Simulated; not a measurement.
**BP (F-43m): Ba_B, q = −1**

Aim: the structure, spin and electronic states of Ba_B in BP (F-43m) with charge −1. The model is a cell of 54 host atoms with 1 B taken out and 1 Ba put in.

Method: plane-wave PAW DFT, r2SCAN; relaxation and single points of a defect supercell at fixed charge in a uniform background.

**1. The starting structure**

The cell holds 54 atoms: 26 B, 27 P and 1 Ba. Its edges and angles: a = 9.623 Å, b = 9.623 Å, c = 9.623 Å, α = 60.0°, β = 60.0°, γ = 60.0°. It derives from BP (space group F-43m). Nearest the centre at fractional (0.667, 0.333, 0.667): Ba47 at 0.00 Å, P22 at 1.96 Å, P40 at 1.96 Å, P24 at 1.96 Å, P28 at 1.96 Å, B41 at 3.21 Å, B35 at 3.21 Å, B29 at 3.21 Å. The cell carries charge −1.

Known beforehand: the electronic dielectric constant, 9.31, and the static one, 9.42, computed on the host (DFPT, PBEsol, on the r2SCAN cell), and a cell off the functional's own equilibrium shifts the ionic part.

The cell's shortest repeat is 9.6 Å.

**2. Geometry, r2SCAN**

Each atom starts 0.05 Å or so off its site in a random direction: a symmetric start keeps its symmetry, and would miss off-centre moves and Jahn–Teller distortions. Forces are taken on a 2×2×2 shifted mesh. The cell holds 1 electron more than the neutral one, with a uniform background that keeps it neutral on the whole.

Input file qm1.relax/input.yaml:

```yaml
crystal:
  lattice:
    - [0.0, 6.80455623, 6.80455623]
    - [6.80455623, 0.0, 6.80455623]
    - [6.80455623, 6.80455623, 0.0]
  atoms:
    - { symbol: B, position: [0.0, 0.0, 0.0] }
    - { symbol: P, position: [0.25, 0.25, 0.25] }
    - { symbol: B, position: [0.0, 0.0, 0.33333333] }
    - { symbol: P, position: [0.25, 0.25, 0.58333333] }
    - { symbol: B, position: [0.0, 0.0, 0.66666667] }
    - { symbol: P, position: [0.25, 0.25, 0.91666667] }
    - { symbol: B, position: [0.0, 0.33333333, 0.0] }
    - { symbol: P, position: [0.25, 0.58333333, 0.25] }
    - { symbol: B, position: [0.0, 0.33333333, 0.33333333] }
    - { symbol: P, position: [0.25, 0.58333333, 0.58333333] }
    - { symbol: B, position: [0.0, 0.33333333, 0.66666667] }
    - { symbol: P, position: [0.25, 0.58333333, 0.91666667] }
    - { symbol: B, position: [0.0, 0.66666667, 0.0] }
    - { symbol: P, position: [0.25, 0.91666667, 0.25] }
    - { symbol: B, position: [0.0, 0.66666667, 0.33333333] }
    - { symbol: P, position: [0.25, 0.91666667, 0.58333333] }
    - { symbol: B, position: [0.0, 0.66666667, 0.66666667] }
    - { symbol: P, position: [0.25, 0.91666667, 0.91666667] }
    - { symbol: B, position: [0.33333333, 0.0, 0.0] }
    - { symbol: P, position: [0.58333333, 0.25, 0.25] }
    - { symbol: B, position: [0.33333333, 0.0, 0.33333333] }
    - { symbol: P, position: [0.58333333, 0.25, 0.58333333] }
    - { symbol: B, position: [0.33333333, 0.0, 0.66666667] }
    - { symbol: P, position: [0.58333333, 0.25, 0.91666667] }
    - { symbol: B, position: [0.33333333, 0.33333333, 0.0] }
    - { symbol: P, position: [0.58333333, 0.58333333, 0.25] }
    - { symbol: B, position: [0.33333333, 0.33333333, 0.33333333] }
    - { symbol: P, position: [0.58333333, 0.58333333, 0.58333333] }
    - { symbol: B, position: [0.33333333, 0.33333333, 0.66666667] }
    - { symbol: P, position: [0.58333333, 0.58333333, 0.91666667] }
    - { symbol: B, position: [0.33333333, 0.66666667, 0.0] }
    - { symbol: P, position: [0.58333333, 0.91666667, 0.25] }
    - { symbol: B, position: [0.33333333, 0.66666667, 0.33333333] }
    - { symbol: P, position: [0.58333333, 0.91666667, 0.58333333] }
    - { symbol: B, position: [0.33333333, 0.66666667, 0.66666667] }
    - { symbol: P, position: [0.58333333, 0.91666667, 0.91666667] }
    - { symbol: B, position: [0.66666667, 0.0, 0.0] }
    - { symbol: P, position: [0.91666667, 0.25, 0.25] }
    - { symbol: B, position: [0.66666667, 0.0, 0.33333333] }
    - { symbol: P, position: [0.91666667, 0.25, 0.58333333] }
    - { symbol: B, position: [0.66666667, 0.0, 0.66666667] }
    - { symbol: P, position: [0.91666667, 0.25, 0.91666667] }
    - { symbol: B, position: [0.66666667, 0.33333333, 0.0] }
    - { symbol: P, position: [0.91666667, 0.58333333, 0.25] }
    - { symbol: B, position: [0.66666667, 0.33333333, 0.33333333] }
    - { symbol: P, position: [0.91666667, 0.58333333, 0.58333333] }
    - { symbol: Ba, position: [0.66666667, 0.33333333, 0.66666667] }
    - { symbol: P, position: [0.91666667, 0.58333333, 0.91666667] }
    - { symbol: B, position: [0.66666667, 0.66666667, 0.0] }
    - { symbol: P, position: [0.91666667, 0.91666667, 0.25] }
    - { symbol: B, position: [0.66666667, 0.66666667, 0.33333333] }
    - { symbol: P, position: [0.91666667, 0.91666667, 0.58333333] }
    - { symbol: B, position: [0.66666667, 0.66666667, 0.66666667] }
    - { symbol: P, position: [0.91666667, 0.91666667, 0.91666667] }
  host:
    repeats: [3, 3, 3]
    atoms:
      - { symbol: B, position: [0.0, 0.0, 0.0] }
      - { symbol: P, position: [0.75, 0.75, 0.75] }
total_charge: -1
basis:
  ecutwfc: 500
  xc_grid: 2
hamiltonian:
  xc: r2scan
  pseudopotentials: { kind: paw, paw: { folder: soft_1 } }
kpoints:
  mp_grid: { grid: [2, 2, 2], shift: [0.5, 0.5, 0.5] }
scf:
  occupations: { method: fixed }
  max_iter: 80
output:
  forces: true
  charged_corrections:
    epsilon: 9.31
    static_epsilon: 9.42
    defect_position: [0.666667, 0.333333, 0.666667]
relax:
  f_tol: 0.02
  max_steps: 80
  random_displacement: { amplitude: 0.05, seed: 4102 }
checkpoint:
  write: "../qm1.relax.run"
  compress: false
  write_wavefunctions: true
  write_every: 100000
```

The run is started by

```sh
dft run input.yaml --threads 4 --pin off --max-ram 7536MiB --backend cpu --events-out ev --progress --plain --runs-dir out
```

Numbers of over 12 decimals in the logs are rounded to 6 here.

What it wrote:

```text
[... repeated set-up lines and file paths are left out, and long positions are rounded to six places ...]
Engine: dft, x86_64-unknown-linux-gnu
Pseudopotentials: kind: paw
Pseudopotential: B, paw, valence charge 3, recommended cutoff 500 eV (meta_gga), soft_1/B.paw
Pseudopotential: P, paw, valence charge 5, recommended cutoff 500 eV (meta_gga), soft_1/P.paw
Pseudopotential: Ba, paw, valence charge 10, recommended cutoff 500 eV (meta_gga), soft_1/Ba.paw
Functional definition: r2SCAN
  parameter k0 = 0.174
  parameter k1 = 0.065
  parameter a1 = 4.9479
  exchange = r2scan_x(k0 = k0, k1 = k1, a1 = a1)
  correlation = r2scan_c
Crystal: 54 atoms, lattice volume = 630.129 Å³
Basis set: ecut = 500 eV, 16049 PW (Γ), exchange–correlation on 144×144×144 points (8 copies of the dense FFT grid, shifted against one another)
Bands: 166, of which v1, the nominal top of the filled ones, is band 112 counted from 1 (111 counted from 0)
Symmetry: 1 space group operations
k-points: 4 of 8 (time reversal used)
Non-local potential: B, projectors of the file, l = 0: 2, l = 1: 2, l = 2: 1
Non-local potential: P, projectors of the file, l = 0: 2, l = 1: 2, l = 2: 1
Non-local potential: Ba, projectors of the file, l = 0: 3, l = 1: 2, l = 2: 2, l = 3: 2
PAW form: soft (Blöchl's): semilocal exchange-correlation on the pseudo side does not see the compensation charge
PAW frozen core: B, regenerated for the run's functional (the file was generated under x = pbe(κ = 0.804, μ = 0.219515), c = pbe(β = 0.066725))
PAW frozen core: P, regenerated for the run's functional (the file was generated under x = pbe(κ = 0.804, μ = 0.219515), c = pbe(β = 0.066725))
PAW frozen core: Ba, regenerated for the run's functional (the file was generated under x = pbe(κ = 0.804, μ = 0.219515), c = pbe(β = 0.066725))
PAW one-centre angular grid: B, 302 points (default); XC on 223 of its mesh's 2233 points in the sphere
PAW one-centre angular grid: P, 302 points (default); XC on 160 Gauss nodes
PAW one-centre angular grid: Ba, 302 points (default); XC on 160 Gauss nodes
Initial density: superposition of atomic densities (chi_scale 0.1, normalization cell, long waves kept (reshape's long-wave potential 0.09 eV rms))
Initial wavefunctions: pseudopotential atomic-orbital guess
Functional: x = r2scan, c = r2scan; τ floored in thin density (d = 2e-4 eV/Å³)
SCF iter   1: F=—  HF=-30540.374457 eV  |F-HF|=—  |Δ(HF+E_count)|=         —  Δρ=9.81e-2  dr2=1.87e2  dr2_τ=7.08e0  ethr=3.10e-3  ⟨swp⟩=6.2  Hψ=2917  notcnv=0  defer=208
preconditioner: auto → Resta (q_TF=auto, 2.296 Å⁻¹)  ε∞=4.8  [insulator: Δε(μ)=0.067 eV  Ē_g=11.107 eV  n_scr=136 (ndim 8)  ℏωp=21.7 eV  f_vac=0.000  ε∞_Penn≈4.8]
SCF iter   2: F=—  HF=-30516.718268 eV  |F-HF|=—  |Δ(HF+E_count)|=    2.37e1  Δρ=4.75e-2  dr2=1.69e1  dr2_τ=1.49e0  ethr=3.10e-3  ⟨swp⟩=7.0  Hψ=1389  notcnv=0  defer=205
SCF iter   3: F=—  HF=-30515.105598 eV  |F-HF|=—  |Δ(HF+E_count)|=    1.61e0  Δρ=2.50e-2  dr2=3.79e0  dr2_τ=9.08e-2  ethr=3.10e-3  ⟨swp⟩=4.0  Hψ=1170  notcnv=0  defer=208
SCF iter   4: F=—  HF=-30514.802260 eV  |F-HF|=—  |Δ(HF+E_count)|=   3.03e-1  Δρ=4.12e-3  dr2=2.07e-1  dr2_τ=8.15e-3  ethr=1.69e-3  ⟨swp⟩=3.0  Hψ=1152  notcnv=0  defer=208
SCF iter   5: F=—  HF=-30514.801166 eV  |F-HF|=—  |Δ(HF+E_count)|=   1.09e-3  Δρ=1.21e-3  dr2=1.46e-2  dr2_τ=8.08e-4  ethr=9.23e-5  ⟨swp⟩=4.2  Hψ=959  notcnv=0  defer=208
SCF iter   6: F=—  HF=-30514.802965 eV  |F-HF|=—  |Δ(HF+E_count)|=   1.80e-3  Δρ=4.91e-4  dr2=2.84e-3  dr2_τ=1.31e-4  ethr=6.52e-6  ⟨swp⟩=4.0  Hψ=956  notcnv=0  defer=208
SCF iter   7: F=—  HF=-30514.802856 eV  |F-HF|=—  |Δ(HF+E_count)|=   1.09e-4  Δρ=1.20e-4  dr2=9.67e-5  dr2_τ=6.31e-6  ethr=1.27e-6  ⟨swp⟩=2.0  Hψ=852  notcnv=0  defer=208
SCF iter   8: F=-30514.802887 eV  HF=-30514.802889 eV  |F-HF|=1.57e-6  |Δ(HF+E_count)|=   3.30e-5  Δρ=2.99e-5  dr2=5.98e-6  dr2_τ=3.41e-7  ethr=4.46e-9  ⟨swp⟩=7.0  Hψ=2554  notcnv=0
SCF 1 converged in 8 iterations: F = -30514.802887 eV  dr2 = 5.98e-6
  greatest PAW one-centre occupation: 0.942 electrons in one spin orbital (limit 2), on the Ba atom at site 46 (counted from 0), in its partial waves of l = 0
relax step   1: F+E_penalty+E_count = -30514.80288749 eV  Δ(F+E_penalty+E_count) = +0.000e0 eV  max|allowed force component| = 1.212e1 eV/Å  Δτ_max = 0.0000 Å  (8 SCF iters, dr2 threshold 1.00e-5 eV, accepted)
[... the SCF cycles and remarks between the steps are left out from here to the last step ...]
relax step   2: F+E_penalty+E_count = -30527.07583601 eV  Δ(F+E_penalty+E_count) = -1.227e1 eV  max|allowed force component| = 7.569e0 eV/Å  Δτ_max = 0.1995 Å  (6 SCF iters, dr2 threshold 1.00e-4 eV, accepted)
relax step   3: F+E_penalty+E_count = -30534.13788148 eV  Δ(F+E_penalty+E_count) = -7.062e0 eV  max|allowed force component| = 3.715e0 eV/Å  Δτ_max = 0.1949 Å  (6 SCF iters, dr2 threshold 1.00e-4 eV, accepted)
relax step   4: F+E_penalty+E_count = -30537.20412543 eV  Δ(F+E_penalty+E_count) = -3.066e0 eV  max|allowed force component| = 1.825e0 eV/Å  Δτ_max = 0.1949 Å  (6 SCF iters, dr2 threshold 1.00e-4 eV, accepted)
relax step   5: F+E_penalty+E_count = -30538.27838145 eV  Δ(F+E_penalty+E_count) = -1.074e0 eV  max|allowed force component| = 7.035e-1 eV/Å  Δτ_max = 0.1984 Å  (5 SCF iters, dr2 threshold 1.00e-4 eV, accepted)
relax step   6: F+E_penalty+E_count = -30538.46914806 eV  Δ(F+E_penalty+E_count) = -1.908e-1 eV  max|allowed force component| = 2.215e-1 eV/Å  Δτ_max = 0.1411 Å  (5 SCF iters, dr2 threshold 7.35e-5 eV, accepted)
relax step   7: F+E_penalty+E_count = -30538.57672156 eV  Δ(F+E_penalty+E_count) = -1.076e-1 eV  max|allowed force component| = 4.052e-1 eV/Å  Δτ_max = 0.1937 Å  (6 SCF iters, dr2 threshold 4.86e-6 eV, accepted)
relax step   8: F+E_penalty+E_count = -30538.65624696 eV  Δ(F+E_penalty+E_count) = -7.953e-2 eV  max|allowed force component| = 2.623e-1 eV/Å  Δτ_max = 0.1949 Å  (5 SCF iters, dr2 threshold 1.63e-5 eV, accepted)
relax step   9: F+E_penalty+E_count = -30538.67849943 eV  Δ(F+E_penalty+E_count) = -2.225e-2 eV  max|allowed force component| = 1.577e-1 eV/Å  Δτ_max = 0.0267 Å  (4 SCF iters, dr2 threshold 2.88e-5 eV, accepted)
relax step  10: F+E_penalty+E_count = -30538.67608911 eV  Δ(F+E_penalty+E_count) = +2.410e-3 eV  max|allowed force component| = 2.122e-1 eV/Å  Δτ_max = 0.0487 Å  (4 SCF iters, dr2 threshold 9.00e-6 eV, rejected (line search))
relax step  11: F+E_penalty+E_count = -30538.68261071 eV  Δ(F+E_penalty+E_count) = -4.111e-3 eV  max|allowed force component| = 8.316e-2 eV/Å  Δτ_max = 0.0242 Å  (6 SCF iters, accepted)
relax step  12: F+E_penalty+E_count = -30538.68343959 eV  Δ(F+E_penalty+E_count) = -8.289e-4 eV  max|allowed force component| = 7.750e-3 eV/Å  Δτ_max = 0.0099 Å  (4 SCF iters, dr2 threshold 1.92e-6 eV, accepted)
iter 1 solved again at ethr=1.82e-10 eV; its pass at ethr=3.10e-3 eV (dr2=4.08e-7 eV) is discarded
SCF iter   1: F=—  HF=-30538.683440 eV  |F-HF|=—  |Δ(HF+E_count)|=         —  Δρ=7.00e-6  dr2=4.08e-7  dr2_τ=2.15e-8  ethr=1.82e-10  ⟨swp⟩=1.0  Hψ=1564  notcnv=0  defer=208
SCF iter   2: F=—  HF=-30538.683440 eV  |F-HF|=—  |Δ(HF+E_count)|=   3.71e-8  Δρ=4.37e-6  dr2=1.26e-7  dr2_τ=2.57e-9  ethr=1.82e-10  ⟨swp⟩=2.2  Hψ=607  notcnv=0  defer=208
SCF iter   3: F=-30538.683440 eV  HF=-30538.683440 eV  |F-HF|=1.23e-9  |Δ(HF+E_count)|=   5.33e-8  Δρ=9.20e-7  dr2=6.44e-9  dr2_τ=3.09e-10  ethr=4.46e-11  ⟨swp⟩=5.0  Hψ=1958  notcnv=0
SCF 13 converged in 3 iterations: F = -30538.683440 eV  dr2 = 6.44e-9
relax step  13: F+E_penalty+E_count = -30538.68343972 eV  Δ(F+E_penalty+E_count) = -1.253e-7 eV  max|allowed force component| = 7.741e-3 eV/Å  Δτ_max = 0.0000 Å  (3 SCF iters, accepted)
NSCF: frozen V_eff on 4 k-points
the band table was solved once a step of the walk had ended and its energy, with any forces and stress, was formed, with the checks that follow a solve (3994 applications of the Hamiltonian). They found nothing against the state; [...]
iter 1 solved again at ethr=2.88e-12 eV; its pass at ethr=3.10e-3 eV (dr2=6.46e-9 eV) is discarded
SCF iter   1: F=—  HF=-30538.683440 eV  |F-HF|=—  |Δ(HF+E_count)|=         —  Δρ=9.20e-7  dr2=6.44e-9  dr2_τ=3.09e-10  ethr=2.88e-12  ⟨swp⟩=1.0  Hψ=1844  notcnv=0
SCF iter   2: F=-30538.683440 eV  HF=-30538.683440 eV  |F-HF|=8.40e-10  |Δ(HF+E_count)|=   1.36e-9  Δρ=5.96e-7  dr2=2.49e-9  dr2_τ=4.64e-11  ethr=2.87e-12  ⟨swp⟩=3.0  Hψ=1161  notcnv=0
SCF 14 converged in 2 iterations: F = -30538.683440 eV  dr2 = 2.49e-9
NSCF: frozen V_eff on 4 k-points
the band table was solved once a step of the walk had ended and its energy, with any forces and stress, was formed, with the checks that follow a solve (2450 applications of the Hamiltonian). They found nothing against the state; [...]
SCF converged after 2 iterations
Free energy (F): -30538.683440 eV
Harris-Foulkes:  -30538.683440 eV  (|F-HF|=8.40e-10)
Internal energy: -30538.683440 eV  (E = F + TS)
E sigma→0 (E₀):  -30538.683440 eV
Fermi energy:    10.708584 eV
--- Per-component energies (eV) ---
  E_band       = 599.479968
  E_kinetic    = 3436.556728
  E_local      = -1775.929890  (includes V_loc(G=0)·N_el)
  E_nonlocal   = 1143.106099
  E_hartree    = 527.307040
  E_xc         = -2919.510838
  E_vxc        = -3080.149817  (∫ρ·V_xc dr)
  E_paw        = -22580.743605  (= ΣΔE_a)
  E_vpaw       = -319.508528  (= ΣTr[D̂ρ^β])
  E_aug_tail   = 0.000006  (compensation charges beyond the density's cutoff)
  E_vtau       = 140.791356  (kinetic-family band-sum trace: ∫τ·v_τ [+ j·A + Jᵃ·Aᵃ] dr)
  E_ewald      = -8366.607160
  E_core_change = -2.861819  (= ΣΔE_core)
  E_smearing   = -0.000000  (= −TS)
  E_closure    = 0.000000  (closes the sum)
  E_deformation_potential = -17.145115  (in the stress; not in F)
  Σ components = -30538.683440   (vs F -30538.683440, Δ=0.00e0)
--- Forces (eV/Å), atoms counted from 1 ---
  atom   1  B      0.00097889     0.00204514    -0.00263908
  atom   2  P      0.00340800    -0.00560132    -0.00132982
  [... 19 atoms left out ...]
  atom  22  P     -0.00194231     0.00363086     0.00228727
  [... 1 atom left out ...]
  atom  24  P     -0.00213033     0.00151803    -0.00174347
  atom  25  B     -0.00166784     0.00618898     0.00159317
  [... 2 atoms left out ...]
  atom  28  P     -0.00105418     0.00107157     0.00172322
  atom  29  B     -0.00750264     0.00013960    -0.00241628
  [... 5 atoms left out ...]
  atom  35  B      0.00090247     0.00277059     0.00772837
  [... 4 atoms left out ...]
  atom  40  P     -0.00118088    -0.00232677    -0.00379942
  atom  41  B      0.00125898    -0.00287374    -0.00117337
  [... 3 atoms left out ...]
  atom  45  B      0.00186624    -0.00089338    -0.00444368
  [... 1 atom left out ...]
  atom  47  Ba     0.00419265    -0.00617687     0.00087595
  [... 7 atoms left out ...]
  max |Σ_I F_I| component: 7.10e-4 eV/Å
--- Charged-cell corrections in eV (Makov–Payne, q = -1.000 e, ε = 9.420) ---
  F (periodic)     = -30538.683440  (uncorrected; the corrections below are reported, never added to it)
  E_corr1          = +0.257494  (monopole, q²α_M/2εL)
  F Makov-Payne    = -30538.425946  (F + E_corr1; no measured alignment; for a localised charge, not one spread in a band: unchecked)
  no potential alignment in this run, which stands beside a crystal: run the host's input off dft write-host-input, and read the two finished runs by dft place-levels (neither reads a slab, a wire or a sheet, whose cell leaves a vacuum)
--- Band table (eV) ---
  k-point 0: bands = ["-17.4027", "-6.5987", "-5.7209", "-5.3677", [... 158 left out ...] "16.6472", "16.6953", "16.8273", "17.0259"]
  k-point 1: bands = ["-17.4027", "-6.3595", "-5.9757", "-5.6420", [... 158 left out ...] "16.1122", "16.1646", "16.2115", "16.3229"]
  [... further k-points left out ...]
--- Relaxed structure (13 steps of the walk, 12 accepted, 0 SCFs on fresh bases) ---
  F+E_penalty+E_count = -30538.68343972 eV   max|allowed force component| = 7.741e-3 eV/Å
  atoms:
    - { symbol: B, position: [0.002711, -0.000664, -0.000975] }
    - { symbol: P, position: [0.248035, 0.250357, 0.251301] }
    [... 19 atoms left out ...]
    - { symbol: P, position: [0.551798, 0.210458, 0.543715] }
    [... 1 atom left out ...]
    - { symbol: P, position: [0.553421, 0.212372, 1.023547] }
    - { symbol: B, position: [0.327038, 0.333285, 0.006943] }
    [... 2 atoms left out ...]
    - { symbol: P, position: [0.553536, 0.689921, 0.545740] }
    - { symbol: B, position: [0.326544, 0.332917, 0.666233] }
    [... 5 atoms left out ...]
    - { symbol: B, position: [0.327081, 0.673526, 0.666623] }
    [... 4 atoms left out ...]
    - { symbol: P, position: [0.944606, 0.241020, 0.574298] }
    - { symbol: B, position: [0.672522, -0.006936, 0.668358] }
    [... 3 atoms left out ...]
    - { symbol: B, position: [0.672570, 0.335056, 0.326347] }
    [... 1 atom left out ...]
    - { symbol: Ba, position: [0.596918, 0.354821, 0.688511] }
    [... 7 atoms left out ...]
```

Elapsed: 1.8 min, on 4 threads of Intel Xeon 6975P-C (Granite Rapids), shared host; peak memory 3.2 GiB.

Relaxation path:

```tsv
step	energy less that of the first step (eV)	largest force component (eV/Å)
1	0.0000	12.1190
2	-12.2729	7.5694
3	-19.3350	3.7150
4	-22.4012	1.8250
5	-23.4755	0.7035
6	-23.6663	0.2215
7	-23.7738	0.4052
8	-23.8534	0.2623
9	-23.8756	0.1577
10	-23.8732	0.2122
11	-23.8797	0.0832
12	-23.8806	0.0077
13	-23.8806	0.0077
```

Relaxation step 10 was tried and not accepted.

The atoms that moved most (Å, from the sites as typed, ahead of the random displacement):

```tsv
atom	dx	dy	dz	length
P22	-0.540	-0.484	-0.483	0.871
P24	0.470	0.524	-0.459	0.841
P28	0.469	-0.458	0.523	0.838
Ba47	0.294	-0.326	-0.328	0.548
P40	-0.124	0.129	0.129	0.221
B53	0.011	0.062	0.043	0.076
B43	0.011	0.043	0.062	0.076
B29	-0.007	-0.049	-0.049	0.069
```

The largest force component ends at 0.0077 eV/Å, within the tolerance of 0.02 eV/Å. The energy fell by 23.88 eV, counted from the randomly displaced start.

Neighbours of Ba47 at the end:

```tsv
atom	distance (Å)
P22	2.684
P24	2.693
P28	2.694
P40	2.732
B29	2.830
B25	2.850
B35	2.851
B41	3.269
B45	3.271
P6	3.279
P10	3.280
B37	3.293
B51	3.297
P12	3.302
B43	3.323
B53	3.325
```

(Continued in part 2 of 2.)

[Logs are printed without paths, hosts, clocks, repeated set-up lines and the standing remarks that a program may print on its own settings, such as how far it seeks lower states.]

[Hosts, paths, dates, database ids (printed as entryN), source tags and the programs' standing remarks are cut or masked in the printed files.]

[A defect's name tells the site on which it was built; relaxed atoms can leave that site.]

[For some hosts the program warned that the k-mesh of the response run may be too coarse for force constants and the static dielectric constant; such warnings are not shown here.]
